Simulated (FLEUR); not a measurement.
## GdTe: parallel and opposed starts

Aim: find out whether GdTe carries moments, and which collinear order costs least.

Calculated with FLEUR MaX-R8.1; PBE with U = 6.7 eV, J = 0.7 eV on Gd f; all-electron FLAPW, Dirac cores, scalar-relativistic bands.

### Step 1. The starting structure

The structure is cubic, space group Fm-3m (No. 225). Conventional cell: a = 6.226 Å, b = 6.226 Å, c = 6.226 Å, α = 90.00°, β = 90.00°, γ = 90.00°. Gd has 6 Te at 3.11 Å nearest. Nearest to Te lie 6 Gd at 3.11 Å. Farther neighbours and most contacts between anions are not listed.

Structure file:

```xyz
2
Lattice="0.0000 3.1129 3.1129 3.1129 0.0000 3.1129 3.1129 3.1129 0.0000" Properties=species:S:1:pos:R:3 pbc="T T T"
Gd    0.0000    0.0000    0.0000
Te    3.1129    3.1129    3.1129
```

The cell comes from a database of computed structures and need not be the stable phase.

### Step 2. Start 1: ferro +

The parallel start is the test of whether parallel moments hold. A Hubbard U acts on the open shell, since semilocal functionals spread its electrons too much.

The file n_mmp_mat seeds the f occupations with whole cubic orbitals by Hund's first rule, so that the U acts from the first pass. inpgen writes inp.xml from crystal.txt; cutoffs, mixing, functional, smearing and local orbitals are then set in the file. The k list default-1 (kpts.xml, not shown) is a Γ-centred 6×6×6 mesh; where the ranks do not divide the number of points, some are split in two of half the weight.

File inp.xml:

```
<?xml version="1.0" encoding="UTF-8" standalone="no"?>
<fleurInput fleurInputVersion="0.39">
   <comment>
      GdTe
   </comment>
   <calculationSetup>
      <cutoffs Kmax="3.6" Gmax="12.6" GmaxXC="12.6" numbands="0"/>
      <scfLoop itmax="130" minDistance="0.0001" maxIterBroyd="15" imix="Anderson" alpha="0.05" precondParam="0.7" spinf="2.0" sdNocoIR="T"/>
      <coreElectrons ctail="T" frcor="F" kcrel="0" coretail_lmax="0"/>
      <xcFunctional name="pbe" relativisticCorrections="F"/>
      <magnetism jspins="2"/>
      <soc l_soc="F" theta="0.0" phi="0.0" spav="F"/>
      <expertModes spex="0" secvar="F"/>
      <geometryOptimization l_f="F" forcealpha="1.0" forcemix="BFGS" epsdisp="0.00001" epsforce="0.00001"/>
      <ldaU l_linMix="F" mixParam="0.05" spinf="1.0"/>
   </calculationSetup>
   <cell>
      <bzIntegration valenceElectrons="34.0" mode="hist" fermiSmearingEnergy="0.00110248">
         <kPointListSelection listName="default-1"/>
         <xi:include xmlns:xi="http://www.w3.org/2001/XInclude" href="kpts.xml"> </xi:include>
      </bzIntegration>
      <xi:include xmlns:xi="http://www.w3.org/2001/XInclude" href="sym.xml"> </xi:include>
      <bulkLattice scale="1.0">
         <bravaisMatrix>
            <row-1>    0.0000000000000000     5.8825827481224611     5.8825827481224611</row-1>
            <row-2>    5.8825827481224611     0.0000000000000000     5.8825827481224611</row-2>
            <row-3>    5.8825827481224611     5.8825827481224611     0.0000000000000000</row-3>
         </bravaisMatrix>
      </bulkLattice>
   </cell>
   <atomSpecies>
      <species name="Gadolinium7.000" element="Gd" atomicNumber="64">
         <mtSphere radius="2.8" gridPoints="925" logIncrement="0.014"/>
         <atomicCutoffs lmax="10" lnonsphr="8"/>
         <electronConfig flipSpins="F">
            <coreConfig>(1s1/2) (2s1/2) (2p1/2) (2p3/2) (3s1/2) (3p1/2) (3p3/2) (4s1/2) (3d3/2) (3d5/2) (4p1/2) (4p3/2) (4d3/2) (4d5/2)</coreConfig>
            <valenceConfig>(5s1/2) (5p1/2) (5p3/2) (6s1/2) (4f5/2) (4f7/2) (5d3/2) (5d5/2)</valenceConfig>
            <stateOccupation state="(4f5/2)" spinUp="2.5" spinDown="0.5"/>
            <stateOccupation state="(4f7/2)" spinUp="4.0" spinDown="0.0"/>
            <stateOccupation state="(5d3/2)" spinUp="0.4" spinDown="0.0"/>
            <stateOccupation state="(5d5/2)" spinUp="0.6" spinDown="0.0"/>
         </electronConfig>
         <energyParameters s="6" p="6" d="5" f="4"/>
         <ldaU l="3" U="6.7" J="0.7" l_amf="F"/>
         <lo type="SCLO" l="0" n="5" eDeriv="0"/>
         <lo type="SCLO" l="1" n="5" eDeriv="0"/>
      </species>
      <species name="Tellurium (Te)" element="Te" atomicNumber="52">
         <mtSphere radius="2.8" gridPoints="925" logIncrement="0.014"/>
         <atomicCutoffs lmax="10" lnonsphr="8"/>
         <electronConfig flipSpins="F">
            <coreConfig>(1s1/2) (2s1/2) (2p1/2) (2p3/2) (3s1/2) (3p1/2) (3p3/2) (4s1/2) (3d3/2) (3d5/2) (4p1/2) (4p3/2)</coreConfig>
            <valenceConfig>(5s1/2) (4d3/2) (4d5/2) (5p1/2) (5p3/2)</valenceConfig>
            <stateOccupation state="(5p1/2)" spinUp="0.666667" spinDown="0.666667"/>
            <stateOccupation state="(5p3/2)" spinUp="1.333333" spinDown="1.333333"/>
         </electronConfig>
         <energyParameters s="5" p="5" d="5" f="4"/>
         <lo type="SCLO" l="2" n="4" eDeriv="0"/>
      </species>
   </atomSpecies>
   <atomGroups>
      <atomGroup species="Gadolinium7.000">
         <relPos label="                   1">.0000000000 .0000000000 .0000000000</relPos>
         <force calculate="T" relaxXYZ="TTT"/>
      </atomGroup>
      <atomGroup species="Tellurium (Te)">
         <relPos label="                   2">1.000/2.000 1.000/2.000 1.000/2.000</relPos>
         <force calculate="T" relaxXYZ="TTT"/>
      </atomGroup>
   </atomGroups>
   <output dos="F" band="F" slice="F">
      <bandDOS minEnergy="-.5*Htr" maxEnergy="0.5*Htr" sigma="0.015" storeEVData="T"/>
      <plotting iplot="0" polar="F">
         <plot TwoD="T" vec1="  1.0  0.0  0.0" vec2="  0.0  1.0  0.0" vec3="  0.0  0.0  1.0" zero="  0.0  0.0  0.0" file="plot"/>
      </plotting>
      <moessbauerParams electricFieldGradient="F" isomerShift="F" coreHyperfine="F" valenceHyperfine="F"/>
   </output>
</fleurInput>
```

File crystal.txt:

```
GdTe
&input film=F cartesian=F /
0.00000000000  3.11292873160  3.11292873160
3.11292873160  0.00000000000  3.11292873160
3.11292873160  3.11292873160  0.00000000000
1.8897261246
1.0 1.0 1.0

2
64 0.00000000000  0.00000000000  0.00000000000 : 7.000
52 0.50000000000  0.50000000000  0.50000000000

&kpt div1=6 div2=6 div3=6 gamma=T /
```

Started as:

```bash
$ OMP_NUM_THREADS=1 inpgen -f crystal.txt > inpgen.log  # inp.xml is then edited as shown
$ OMP_NUM_THREADS=1 mpirun -n 4 fleur_MPI > fleur.log
```

The log of the run:

```text
Welcome to FLEUR        (www.flapw.de)
      MaX-Release 8.1          (www.max-centre.eu)

 ========== k-point set info ==========
 Selected k-point list: default-1
 k-point list type: mesh
 6 x 6 x 6
 Number of k points: 16

 ------------Calculation Setup---------------------------
 Number of MPI-tasks      :            4
 Number of PE/node        :            4
 Number of OMP-threads    :            1
 k-points in parallel     :            4
 pe's per k-point         :            1
 No of k-point loops      :            4
 Eigenvalue solver        :       lapack
 Number of basis functions:          352
 Approximate size of matrices (H+S) per k-point:         0.002 GB
 --------------------------------------------------------
 Iteration:     1   Distance:      20.41657554 me/bohr^3
 Iteration:     2   Distance:      19.47812108 me/bohr^3
 Iteration:     3   Distance:       2.11135594 me/bohr^3
 Iteration:     4   Distance:       0.49565211 me/bohr^3
 Iteration:     5   Distance:       0.37558523 me/bohr^3
 Iteration:     6   Distance:       0.09287380 me/bohr^3
 Iteration:     7   Distance:       0.08376700 me/bohr^3
 Iteration:     8   Distance:       0.03176748 me/bohr^3
 Iteration:     9   Distance:       0.01042028 me/bohr^3
 Iteration:    10   Distance:       0.00577252 me/bohr^3
 Iteration:    11   Distance:       0.00102079 me/bohr^3
 Iteration:    12   Distance:       0.00090710 me/bohr^3
 Iteration:    13   Distance:       0.00019128 me/bohr^3
 Iteration:    14   Distance:       0.00007513 me/bohr^3

 ********************************************************************
 Run finished successfully
 Stop message:
   all done
 ********************************************************************

--- out.xml (last complete iteration) ---
<iteration numberForCurrentRun="   14" overallNumber="   14">
         [... left out ...]
         <bandgap value="0.0223993568" units="eV"/>
         <sumValenceSingleParticleEnergies value="-14.6661882263" units="Htr"/>
         <FermiEnergy value="0.3473107959" units="Htr"/>
         <valenceDensity>
            <mtCharges spin="1">
               <mtCharge atomType="1" total="11.5822435" s="1.0660371" p="2.9820869" d="0.5537222" f="6.9778270"/>
               <mtCharge atomType="2" total="7.3511927" s="0.8054853" p="1.4870990" d="5.0485904" f="0.0078108"/>
            </mtCharges>
            <mtCharges spin="2">
               <mtCharge atomType="1" total="4.4031507" s="1.0553693" p="2.9603335" d="0.3484153" f="0.0363634"/>
               <mtCharge atomType="2" total="7.3900596" s="0.8099638" p="1.5410075" d="5.0323635" f="0.0052539"/>
            </mtCharges>
            <spinDependentCharge spin="1" total="20.6470288" interstitial="1.7135926" mtSpheres="18.9334362"/>
            <spinDependentCharge spin="2" total="13.3529712" interstitial="1.5597609" mtSpheres="11.7932103"/>
            <totalCharge value="34.0000000000"/>
         </valenceDensity>
         [... left out ...]
         <allElectronCharges>
            <spinDependentCharge spin="1" total="61.6470288" interstitial="1.7136632" mtSpheres="59.9333656"/>
            <spinDependentCharge spin="2" total="54.3529712" interstitial="1.5598328" mtSpheres="52.7931383"/>
            <totalCharge value="115.9999999820"/>
         </allElectronCharges>
         <magneticMomentsInMTSpheres units="muBohr">
            <globalMagMoment atomType="1" vec="0.00000   0.00000   7.17909"/>
            <localMagMoment atomType="1" vec="0.00000   0.00000   7.17909"/>
            <globalMagMoment atomType="2" vec="0.00000   0.00000  -0.03887"/>
            <localMagMoment atomType="2" vec="0.00000   0.00000  -0.03887"/>
         </magneticMomentsInMTSpheres>
         <moessbauerParams unitsHFF="kG" unitsIS="e/bohr^3" unitsEFG="Htr/bohr^2">
         </moessbauerParams>
         <totalEnergy value="   -18077.5604624603" units="Htr">
            <sumOfEigenvalues value="   -11068.4180834741">
               <coreElectrons value="-11053.7518952478"/>
               <valenceElectrons value="-14.6661882263"/>
            </sumOfEigenvalues>
            <densityCoulombPotentialIntegral value="-30000.6945822736"/>
            <densityEffectivePotentialIntegral value="-30558.0849951657"/>
            <chargeDenXCDenIntegral value="-426.6653653366"/>
            <FockExchangeEnergyValence value="0.0000000000"/>
            <FockExchangeEnergyCore value="0.0000000000"/>
            <atomTypeDependentContributions atomType="1">
               <electronNucleiInteractionDifferentMTs value="13841.8538263324"/>
               <MadelungTerm value="-30.7816518657"/>
            </atomTypeDependentContributions>
            <atomTypeDependentContributions atomType="2">
               <electronNucleiInteractionDifferentMTs value="8248.7060370560"/>
               <MadelungTerm value="-19.6400832720"/>
            </atomTypeDependentContributions>
            <dftUCorrection value="-0.7668808477"/>
            <tkbTimesEntropy value="0.0001223267"/>
            <freeEnergy value="-18077.5605847870"/>
            <extrapolationTo0K value="-18077.5605236237"/>
         </totalEnergy>
         <ldaUDensityMatrix>
            <densityMatrixFor spin="1" atomType="1" uIndex="1" l="3" U="6.70000000" J="0.70000000">
               (+0.99729,+0.00000) (+0.00000,+0.00000) (+0.00000,+0.00000) (+0.00000,+0.00000) (+0.00088,+0.00000) (+0.00000,+0.00000) (+0.00000,+0.00000)
               (+0.00000,+0.00000) (+0.99580,+0.00000) (+0.00000,+0.00000) (+0.00000,+0.00000) (+0.00000,+0.00000) (+0.00035,+0.00000) (+0.00000,+0.00000)
               (+0.00000,+0.00000) (+0.00000,+0.00000) (+0.99684,+0.00000) (+0.00000,+0.00000) (+0.00000,+0.00000) (+0.00000,+0.00000) (+0.00088,+0.00000)
               (+0.00000,+0.00000) (+0.00000,+0.00000) (+0.00000,+0.00000) (+0.99797,+0.00000) (+0.00000,+0.00000) (+0.00000,+0.00000) (+0.00000,+0.00000)
               (+0.00088,+0.00000) (+0.00000,+0.00000) (+0.00000,+0.00000) (+0.00000,+0.00000) (+0.99684,+0.00000) (+0.00000,+0.00000) (+0.00000,+0.00000)
               (+0.00000,+0.00000) (+0.00035,+0.00000) (+0.00000,+0.00000) (+0.00000,+0.00000) (+0.00000,+0.00000) (+0.99580,+0.00000) (+0.00000,+0.00000)
               (+0.00000,+0.00000) (+0.00000,+0.00000) (+0.00088,+0.00000) (+0.00000,+0.00000) (+0.00000,+0.00000) (+0.00000,+0.00000) (+0.99729,+0.00000)
            </densityMatrixFor>
            <densityMatrixFor spin="2" atomType="1" uIndex="1" l="3" U="6.70000000" J="0.70000000">
               (+0.00641,+0.00000) (+0.00000,+0.00000) (+0.00000,+0.00000) (+0.00000,+0.00000) (+0.00245,+0.00000) (+0.00000,+0.00000) (+0.00000,+0.00000)
               (+0.00000,+0.00000) (+0.00248,+0.00000) (+0.00000,+0.00000) (+0.00000,+0.00000) (+0.00000,+0.00000) (+0.00076,+0.00000) (+0.00000,+0.00000)
               (+0.00000,+0.00000) (+0.00000,+0.00000) (+0.00514,+0.00000) (+0.00000,+0.00000) (+0.00000,+0.00000) (+0.00000,+0.00000) (+0.00245,+0.00000)
               (+0.00000,+0.00000) (+0.00000,+0.00000) (+0.00000,+0.00000) (+0.00831,+0.00000) (+0.00000,+0.00000) (+0.00000,+0.00000) (+0.00000,+0.00000)
               (+0.00245,+0.00000) (+0.00000,+0.00000) (+0.00000,+0.00000) (+0.00000,+0.00000) (+0.00514,+0.00000) (+0.00000,+0.00000) (+0.00000,+0.00000)
               (+0.00000,+0.00000) (+0.00076,+0.00000) (+0.00000,+0.00000) (+0.00000,+0.00000) (+0.00000,+0.00000) (+0.00248,+0.00000) (+0.00000,+0.00000)
               (+0.00000,+0.00000) (+0.00000,+0.00000) (+0.00245,+0.00000) (+0.00000,+0.00000) (+0.00000,+0.00000) (+0.00000,+0.00000) (+0.00641,+0.00000)
            </densityMatrixFor>
         </ldaUDensityMatrix>
         <ldaUDensityMatrixConvergence>
            <distance spin="1" distance="0.000000"/>
            <distance spin="2" distance="0.000000"/>
         </ldaUDensityMatrixConvergence>
         <densityConvergence units="me/bohr^3">
            <chargeDensity spin="1" distance="0.0000473689"/>
            <chargeDensity spin="2" distance="0.0000341853"/>
            <overallChargeDensity distance="0.0000343640"/>
            <spinDensity distance="0.0000751266"/>
         </densityConvergence>
      </iteration>
```

The job ended after 11 s (4 MPI ranks of Intel Xeon 6975P-C (Granite Rapids), shared host; peak memory 0.28 GiB; 44 s of CPU time).

This step gave:

| Property | Result |
| --- | --- |
| free energy | -491915.4835 eV |
| program's band gap on this mesh (in a metal only a level spacing) | 0.02240 eV |
| magnetization | 7.294 μB |
| final state | ferromagnetic |
| largest moment | 7.179 μB |

After 14 cycles the largest moment stands at 7.18 μB.

(Part 1 of 3 ends here.)

[Logs and program files are shortened in this print: banners, set-up blocks, solver, clock and traceback lines can be left out without a mark of their own.]

[Logs are printed without paths, hosts, clocks, repeated set-up lines and the standing remarks that a program may print on its own settings, such as how far it seeks lower states.]

[Hosts, paths, dates, database ids (printed as entryN), source tags and the programs' standing remarks are cut or masked in the printed files.]

[Where a cell is said to come from a database of computed structures, the database is the Materials Project.]
